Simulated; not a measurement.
# O_Si (A centre) (0) in a 64-atom cell of Si (Fd-3m)

Aim: the structure, spin and electronic states of O_Si (A centre) in Si (Fd-3m) with charge 0. The model is a cell of 64 host atoms with 1 Si taken out and 1 O put in.

Calculated with an electronic-structure code; plane-wave PAW DFT, PBE; relaxation and single points of a defect supercell.

### 1. Starting point

The cell holds 64 atoms: 63 Si and 1 O. Cell: a = 10.940 Å, b = 10.940 Å, c = 10.940 Å, α = 90.0°, β = 90.0°, γ = 90.0°. It derives from Si (space group Fd-3m). Nearest the centre at fractional (0.500, 0.500, 0.500): O57 at 0.00 Å, Si16 at 2.37 Å, Si38 at 2.37 Å, Si23 at 2.37 Å, Si61 at 2.37 Å, Si28 at 3.87 Å, Si19 at 3.87 Å, Si12 at 3.87 Å.

Structure file:

```xyz
64
Lattice="10.9396 0.0000 0.0000 0.0000 10.9396 0.0000 0.0000 0.0000 10.9396" Properties=species:S:1:pos:R:3 pbc="T T T"
Si    0.0000    0.0000    0.0000
Si    0.0000    2.7349    2.7349
Si    2.7349    0.0000    2.7349
Si    2.7349    2.7349    0.0000
Si    1.3674    1.3674    1.3674
Si    1.3674    4.1023    4.1023
Si    4.1023    1.3674    4.1023
Si    4.1023    4.1023    1.3674
Si    0.0000    0.0000    5.4698
Si    0.0000    2.7349    8.2047
Si    2.7349    0.0000    8.2047
Si    2.7349    2.7349    5.4698
Si    1.3674    1.3674    6.8372
Si    1.3674    4.1023    9.5721
Si    4.1023    1.3674    9.5721
Si    4.1023    4.1023    6.8372
Si    0.0000    5.4698    0.0000
Si    0.0000    8.2047    2.7349
Si    2.7349    5.4698    2.7349
Si    2.7349    8.2047    0.0000
Si    1.3674    6.8372    1.3674
Si    1.3674    9.5721    4.1023
Si    4.1023    6.8372    4.1023
Si    4.1023    9.5721    1.3674
Si    0.0000    5.4698    5.4698
Si    0.0000    8.2047    8.2047
Si    2.7349    5.4698    8.2047
Si    2.7349    8.2047    5.4698
Si    1.3674    6.8372    6.8372
Si    1.3674    9.5721    9.5721
Si    4.1023    6.8372    9.5721
Si    4.1023    9.5721    6.8372
Si    5.4698    0.0000    0.0000
Si    5.4698    2.7349    2.7349
Si    8.2047    0.0000    2.7349
Si    8.2047    2.7349    0.0000
Si    6.8372    1.3674    1.3674
Si    6.8372    4.1023    4.1023
Si    9.5721    1.3674    4.1023
Si    9.5721    4.1023    1.3674
Si    5.4698    0.0000    5.4698
Si    5.4698    2.7349    8.2047
Si    8.2047    0.0000    8.2047
Si    8.2047    2.7349    5.4698
Si    6.8372    1.3674    6.8372
Si    6.8372    4.1023    9.5721
Si    9.5721    1.3674    9.5721
Si    9.5721    4.1023    6.8372
Si    5.4698    5.4698    0.0000
Si    5.4698    8.2047    2.7349
Si    8.2047    5.4698    2.7349
Si    8.2047    8.2047    0.0000
Si    6.8372    6.8372    1.3674
Si    6.8372    9.5721    4.1023
Si    9.5721    6.8372    4.1023
Si    9.5721    9.5721    1.3674
O     5.4698    5.4698    5.4698
Si    5.4698    8.2047    8.2047
Si    8.2047    5.4698    8.2047
Si    8.2047    8.2047    5.4698
Si    6.8372    6.8372    6.8372
Si    6.8372    9.5721    9.5721
Si    9.5721    6.8372    9.5721
Si    9.5721    9.5721    6.8372
```

The host's dielectric constants go in as inputs: 12.98 for the electrons alone, 12.98 with the ions, from a response run on this crystal (DFPT, PBE) at that run's own cell.

The cell's shortest repeat is 10.9 Å.

### 2. Relaxing the atoms, PBE

Random displacements of about 0.3 Å break the site symmetry at the start, so that the relaxation can reach a distorted minimum if there is one. Forces are taken at the zone centre alone.

The input, q0.relax_smeared/input.yaml:

```yaml
crystal:
  lattice:
    - [5.46978413, 0.0, 0.0]
    - [0.0, 5.46978413, 0.0]
    - [0.0, 0.0, 5.46978413]
  atoms:
    - { symbol: Si, position: [0.0, 0.0, 0.0] }
    - { symbol: Si, position: [0.0, 0.5, 0.5] }
    - { symbol: Si, position: [0.5, 0.0, 0.5] }
    - { symbol: Si, position: [0.5, 0.5, 0.0] }
    - { symbol: Si, position: [0.25, 0.25, 0.25] }
    - { symbol: Si, position: [0.25, 0.75, 0.75] }
    - { symbol: Si, position: [0.75, 0.25, 0.75] }
    - { symbol: Si, position: [0.75, 0.75, 0.25] }
  supercell: [2, 2, 2]
  defects: [{ substitution: { at: 56, symbol: O } }]
basis:
  ecutwfc: 420
  xc_grid: 2
hamiltonian:
  xc: pbe
kpoints:
  mp_grid: { grid: [1, 1, 1] }
scf:
  occupations: { method: fermi_dirac, width: 0.01 }
  max_iter: 80
output:
  forces: true
  charged_corrections: { epsilon: 12.98, static_epsilon: 12.98 }
relax:
  f_tol: 0.01
  max_steps: 80
  random_displacement: { amplitude: 0.3, seed: 3808 }
checkpoint:
  write: "../q0.relax_smeared.run"
  compress: false
  write_wavefunctions: true
  write_every: 100000
```

Run with:

```console
$ dft run input.yaml --threads 4 --pin off --max-ram 9420MiB --backend cpu --events-out ev --progress --plain --runs-dir out
```

Numbers of over 12 decimals in the logs are rounded to 6 here.

The log of the run:

```text
[... repeated set-up lines and file paths are left out, and long positions are rounded to six places ...]
Engine: dft, aarch64-unknown-linux-gnu
Pseudopotentials: kind: paw
Pseudopotential: Si, paw, valence charge 4, recommended cutoff 420 eV (normal), Si.paw
Pseudopotential: O, paw, valence charge 6, recommended cutoff 420 eV (normal), O.paw
Functional definition: PBE
  parameter kappa = 0.804
  parameter beta = 0.066725
  exchange = pbe_x(kappa = kappa, mu = beta*pi^2/3)
  correlation = pbe_c(beta = beta)
Crystal: 64 atoms, lattice volume = 1309.184 Å³
Basis set: ecut = 420 eV, 25677 PW (Γ), exchange–correlation on 150×150×150 points (8 copies of the dense FFT grid, shifted against one another)
Bands: 193, of which v1, the nominal top of the filled ones, is band 129 counted from 1 (128 counted from 0)
Symmetry: 1 space group operations
k-points: 1
Non-local potential: Si, projectors of the file, l = 0: 2, l = 1: 2, l = 2: 2
Non-local potential: O, projectors of the file, l = 0: 2, l = 1: 2, l = 2: 1
PAW form: soft (Blöchl's): semilocal exchange-correlation on the pseudo side does not see the compensation charge
PAW one-centre angular grid: Si, 110 points (default); XC on 64 Gauss nodes
PAW one-centre angular grid: O, 110 points (default); XC on 64 Gauss nodes
Initial density: superposition of atomic densities (neutral atoms: chi_scale 0, normalization atom), corrected by the library's trained network
Initial wavefunctions: pseudopotential atomic-orbital guess
Functional: x = pbe(κ = 0.804, μ = 0.219515), c = pbe(β = 0.066725)
SCF iter   1: F=—  HF=-40581.702066 eV  |F-HF|=—  |Δ(HF+E_count)|=         —  Δρ=4.43e-3  dr2=6.04e-1  ethr=1.77e-3  ⟨swp⟩=6.0  Hψ=892  notcnv=0  defer=35
preconditioner: auto → Resta (q_TF=auto, 2.081 Å⁻¹)  ε∞=5.8  [insulator: Δε(μ)=0.100 eV  Ē_g=7.517 eV  σ=0.010 eV  W_gap=0.99  n_scr=202 (ndim 8)  ℏωp=16.4 eV  f_vac=0.000  D(μ)=2.71/eV (n_scr^D=6)  ε∞_Penn≈5.8]
SCF iter   2: F=—  HF=-40581.622920 eV  |F-HF|=—  |Δ(HF+E_count)|=   7.91e-2  Δρ=2.48e-3  dr2=1.60e-1  ethr=2.34e-4  ⟨swp⟩=1.0  Hψ=222  notcnv=0  defer=51
SCF iter   3: F=—  HF=-40581.597530 eV  |F-HF|=—  |Δ(HF+E_count)|=   2.54e-2  Δρ=4.10e-4  dr2=3.87e-3  ethr=6.19e-5  ⟨swp⟩=4.0  Hψ=275  notcnv=0  defer=55
SCF iter   4: F=—  HF=-40581.598612 eV  |F-HF|=—  |Δ(HF+E_count)|=   1.08e-3  Δρ=1.30e-4  dr2=5.15e-4  ethr=1.50e-6  ⟨swp⟩=2.0  Hψ=218  notcnv=0  defer=55
SCF iter   5: F=—  HF=-40581.598178 eV  |F-HF|=—  |Δ(HF+E_count)|=   4.34e-4  Δρ=4.39e-5  dr2=8.22e-5  ethr=1.99e-7  ⟨swp⟩=2.0  Hψ=265  notcnv=0  defer=55
SCF iter   6: F=—  HF=-40581.598205 eV  |F-HF|=—  |Δ(HF+E_count)|=   2.67e-5  Δρ=1.71e-5  dr2=1.49e-5  ethr=3.19e-8  ⟨swp⟩=2.0  Hψ=206  notcnv=0  defer=55
SCF iter   7: F=-40581.598208 eV  HF=-40581.598208 eV  |F-HF|=1.94e-7  |Δ(HF+E_count)|=   3.45e-6  Δρ=4.64e-6  dr2=5.98e-7  ethr=9.69e-10  ⟨swp⟩=3.0  Hψ=592  notcnv=0
SCF 1 converged in 7 iterations: F = -40581.598208 eV  dr2 = 5.98e-7
  greatest PAW one-centre occupation: 0.883 electrons in one spin orbital (limit 2), on the O atom at site 56 (counted from 0), in its partial waves of l = 0
relax step   1: F+E_penalty+E_count = -40581.59820834 eV  Δ(F+E_penalty+E_count) = +0.000e0 eV  max|allowed force component| = 9.278e0 eV/Å  Δτ_max = 0.0000 Å  (7 SCF iters, dr2 threshold 2.50e-6 eV, accepted)
[... the SCF cycles and remarks between the steps are left out from here to the last step ...]
relax step   2: F+E_penalty+E_count = -40606.15216893 eV  Δ(F+E_penalty+E_count) = -2.455e1 eV  max|allowed force component| = 2.791e0 eV/Å  Δτ_max = 0.1965 Å  (7 SCF iters, dr2 threshold 1.00e-4 eV, accepted)
relax step   3: F+E_penalty+E_count = -40614.19240123 eV  Δ(F+E_penalty+E_count) = -8.040e0 eV  max|allowed force component| = 9.559e-1 eV/Å  Δτ_max = 0.1950 Å  (6 SCF iters, dr2 threshold 1.00e-4 eV, accepted)
relax step   4: F+E_penalty+E_count = -40615.35524829 eV  Δ(F+E_penalty+E_count) = -1.163e0 eV  max|allowed force component| = 7.990e-1 eV/Å  Δτ_max = 0.1949 Å  (6 SCF iters, dr2 threshold 8.27e-5 eV, accepted)
relax step   5: F+E_penalty+E_count = -40615.58531168 eV  Δ(F+E_penalty+E_count) = -2.301e-1 eV  max|allowed force component| = 8.472e-1 eV/Å  Δτ_max = 0.2000 Å  (6 SCF iters, dr2 threshold 7.49e-5 eV, accepted)
relax step   6: F+E_penalty+E_count = -40615.83437381 eV  Δ(F+E_penalty+E_count) = -2.491e-1 eV  max|allowed force component| = 4.905e-1 eV/Å  Δτ_max = 0.1982 Å  (6 SCF iters, dr2 threshold 1.00e-4 eV, accepted)
relax step   7: F+E_penalty+E_count = -40615.97873075 eV  Δ(F+E_penalty+E_count) = -1.444e-1 eV  max|allowed force component| = 2.351e-1 eV/Å  Δτ_max = 0.1932 Å  (6 SCF iters, dr2 threshold 8.07e-5 eV, accepted)
relax step   8: F+E_penalty+E_count = -40616.01123622 eV  Δ(F+E_penalty+E_count) = -3.251e-2 eV  max|allowed force component| = 2.005e-1 eV/Å  Δτ_max = 0.2000 Å  (7 SCF iters, dr2 threshold 1.27e-5 eV, accepted)
relax step   9: F+E_penalty+E_count = -40616.01764714 eV  Δ(F+E_penalty+E_count) = -6.411e-3 eV  max|allowed force component| = 6.745e-2 eV/Å  Δτ_max = 0.0232 Å  (5 SCF iters, dr2 threshold 9.24e-6 eV, accepted)
relax step  10: F+E_penalty+E_count = -40616.02111521 eV  Δ(F+E_penalty+E_count) = -3.468e-3 eV  max|allowed force component| = 7.469e-3 eV/Å  Δτ_max = 0.0163 Å  (6 SCF iters, dr2 threshold 5.15e-7 eV, accepted)
iter 1 solved again at ethr=6.68e-11 eV; its pass at ethr=3.10e-3 eV (dr2=1.72e-7 eV) is discarded
SCF iter   1: F=—  HF=-40616.021088 eV  |F-HF|=—  |Δ(HF+E_count)|=         —  Δρ=3.04e-6  dr2=1.86e-7  ethr=6.68e-11  ⟨swp⟩=2.0  Hψ=663  notcnv=0  defer=57
SCF iter   2: F=-40616.021115 eV  HF=-40616.021115 eV  |F-HF|=2.50e-8  |Δ(HF+E_count)|=   2.71e-5  Δρ=1.84e-6  dr2=6.30e-8  ethr=3.88e-11  ⟨swp⟩=2.0  Hψ=712  notcnv=0
SCF 11 converged in 2 iterations: F = -40616.021115 eV  dr2 = 6.30e-8
relax step  11: F+E_penalty+E_count = -40616.02111526 eV  Δ(F+E_penalty+E_count) = -4.855e-8 eV  max|allowed force component| = 7.477e-3 eV/Å  Δτ_max = 0.0000 Å  (2 SCF iters, accepted)
NSCF: frozen V_eff on 1 k-points
the band table was solved once a step of the walk had ended and its energy, with any forces and stress, was formed, with the checks that follow a solve (1057 applications of the Hamiltonian). They found nothing against the state; [...]
SCF converged after 2 iterations
Free energy (F): -40616.021115 eV
Harris-Foulkes:  -40616.021115 eV  (|F-HF|=2.50e-8)
Internal energy: -40616.021115 eV  (E = F + TS)
E sigma→0 (E₀):  -40616.021115 eV
Fermi energy:    6.258363 eV
--- Per-component energies (eV) ---
  E_band       = 219.092284
  E_kinetic    = 2713.150341
  E_local      = -2426.170643  (includes V_loc(G=0)·N_el)
  E_nonlocal   = 1672.904797
  E_hartree    = 739.343709
  E_xc         = -3540.454980
  E_vxc        = -3026.077218  (∫ρ·V_xc dr)
  E_paw        = -32464.705119  (= ΣΔE_a)
  E_vpaw       = -193.406345  (= ΣTr[D̂ρ^β])
  E_aug_tail   = 0.002850  (compensation charges beyond the density's cutoff)
  E_ewald      = -7310.092072
  E_smearing   = -0.000000  (= −TS)
  E_closure    = -0.000000  (closes the sum)
  Σ components = -40616.021115   (vs F -40616.021115, Δ=0.00e0)
--- Forces (eV/Å), atoms counted from 1 ---
  atom   1  Si    -0.00015686     0.00057089    -0.00051017
  atom   2  Si    -0.00747595    -0.00627485    -0.00533916
  [... 9 atoms left out ...]
  atom  12  Si     0.00049896     0.00085878     0.00552644
  [... 3 atoms left out ...]
  atom  16  Si    -0.00210637    -0.00068985     0.00081044
  [... 2 atoms left out ...]
  atom  19  Si     0.00163555     0.00518887     0.00388432
  [... 3 atoms left out ...]
  atom  23  Si     0.00229000     0.00371047    -0.00180963
  [... 4 atoms left out ...]
  atom  28  Si    -0.00261185     0.00184589    -0.00224924
  [... 9 atoms left out ...]
  atom  38  Si     0.00049106     0.00097319     0.00306070
  [... 3 atoms left out ...]
  atom  42  Si     0.00124845    -0.00514852     0.00334905
  [... 1 atom left out ...]
  atom  44  Si    -0.00431081    -0.00609302     0.00226336
  [... 12 atoms left out ...]
  atom  57  O      0.00123730    -0.00409584    -0.00270826
  [... 3 atoms left out ...]
  atom  61  Si    -0.00214074     0.00068602     0.00152371
  [... 3 atoms left out ...]
  max |Σ_I F_I| component: 4.15e-5 eV/Å
--- Band table (eV) ---
  k-point 0: bands = ["-14.0777", "-5.8167", "-4.8580", "-4.8314", [... 185 left out ...] "10.3985", "10.6575", "10.6581", "10.6737"]
--- Relaxed structure (11 steps of the walk, 11 accepted, 0 SCFs on fresh bases) ---
  F+E_penalty+E_count = -40616.02111526 eV   max|allowed force component| = 7.477e-3 eV/Å
  atoms:
    - { symbol: Si, position: [0.002938, 0.000190, 0.001040] }
    - { symbol: Si, position: [0.001372, 0.247452, 0.248299] }
    [... 9 atoms left out ...]
    - { symbol: Si, position: [0.251319, 0.250781, 0.498178] }
    [... 3 atoms left out ...]
    - { symbol: Si, position: [0.370024, 0.393934, 0.607285] }
    [... 2 atoms left out ...]
    - { symbol: Si, position: [0.251254, 0.497330, 0.251571] }
    [... 3 atoms left out ...]
    - { symbol: Si, position: [0.369934, 0.606407, 0.394762] }
    [... 4 atoms left out ...]
    - { symbol: Si, position: [0.251286, 0.749587, 0.503810] }
    [... 9 atoms left out ...]
    - { symbol: Si, position: [0.640216, 0.368179, 0.368963] }
    [... 3 atoms left out ...]
    - { symbol: Si, position: [0.500108, 0.263860, 0.737368] }
    [... 1 atom left out ...]
    - { symbol: Si, position: [0.755857, 0.248855, 0.500861] }
    [... 12 atoms left out ...]
    - { symbol: O, position: [0.412030, 0.500384, 0.501212] }
    [... 3 atoms left out ...]
    - { symbol: Si, position: [0.640258, 0.632185, 0.632947] }
    [... 3 atoms left out ...]
```

Wall time 67 s (4 threads of Arm Neoverse V2, shared host); peak memory 1.1 GiB.

Relaxation path:

| step | energy less that of the first step (eV) | largest force component (eV/Å) |
| --- | --- | --- |
| 1 | 0.0000 | 9.2781 |
| 2 | -24.5540 | 2.7909 |
| 3 | -32.5942 | 0.9559 |
| 4 | -33.7570 | 0.7990 |
| 5 | -33.9871 | 0.8472 |
| 6 | -34.2362 | 0.4905 |
| 7 | -34.3805 | 0.2351 |
| 8 | -34.4130 | 0.2005 |
| 9 | -34.4194 | 0.0674 |
| 10 | -34.4229 | 0.0075 |
| 11 | -34.4229 | 0.0075 |

The atoms that moved most (Å, from the sites as typed, ahead of the random displacement, the mean shift of all atoms taken out):

| atom | dx | dy | dz | length |
| --- | --- | --- | --- | --- |
| O57 | -0.985 | 0.002 | 0.002 | 0.985 |
| Si23 | -0.078 | -0.206 | 0.205 | 0.301 |
| Si16 | -0.077 | 0.205 | -0.205 | 0.300 |
| Si50 | -0.022 | -0.150 | 0.150 | 0.213 |
| Si42 | -0.022 | 0.149 | -0.149 | 0.212 |
| Si38 | 0.143 | -0.077 | -0.077 | 0.180 |
| Si61 | 0.144 | 0.076 | 0.076 | 0.180 |
| Si15 | 0.047 | 0.064 | -0.064 | 0.102 |

The largest force component ends at 0.0075 eV/Å, within the tolerance of 0.01 eV/Å. The energy fell by 34.42 eV, counted from the randomly displaced start.

Neighbours of O57 at the end:

| atom | distance (Å) |
| --- | --- |
| Si23 | 1.707 |
| Si16 | 1.707 |
| Si61 | 3.223 |
| Si38 | 3.227 |
| Si27 | 3.244 |
| Si28 | 3.244 |
| Si12 | 3.248 |
| Si19 | 3.248 |

Among the atoms that came to bonding distance: Si16–O57 1.71 Å (from 2.37); Si23–O57 1.71 Å (from 2.37).

[end of part 1 of 2]

[Logs are printed without paths, hosts, clocks, repeated set-up lines and the standing remarks that a program may print on its own settings, such as how far it seeks lower states.]

[Hosts, paths, dates, database ids (printed as entryN), source tags and the programs' standing remarks are cut or masked in the printed files.]

[A defect's name tells the site on which it was built; relaxed atoms can leave that site.]

[For some hosts the program warned that the k-mesh of the response run may be too coarse for force constants and the static dielectric constant; such warnings are not shown here.]
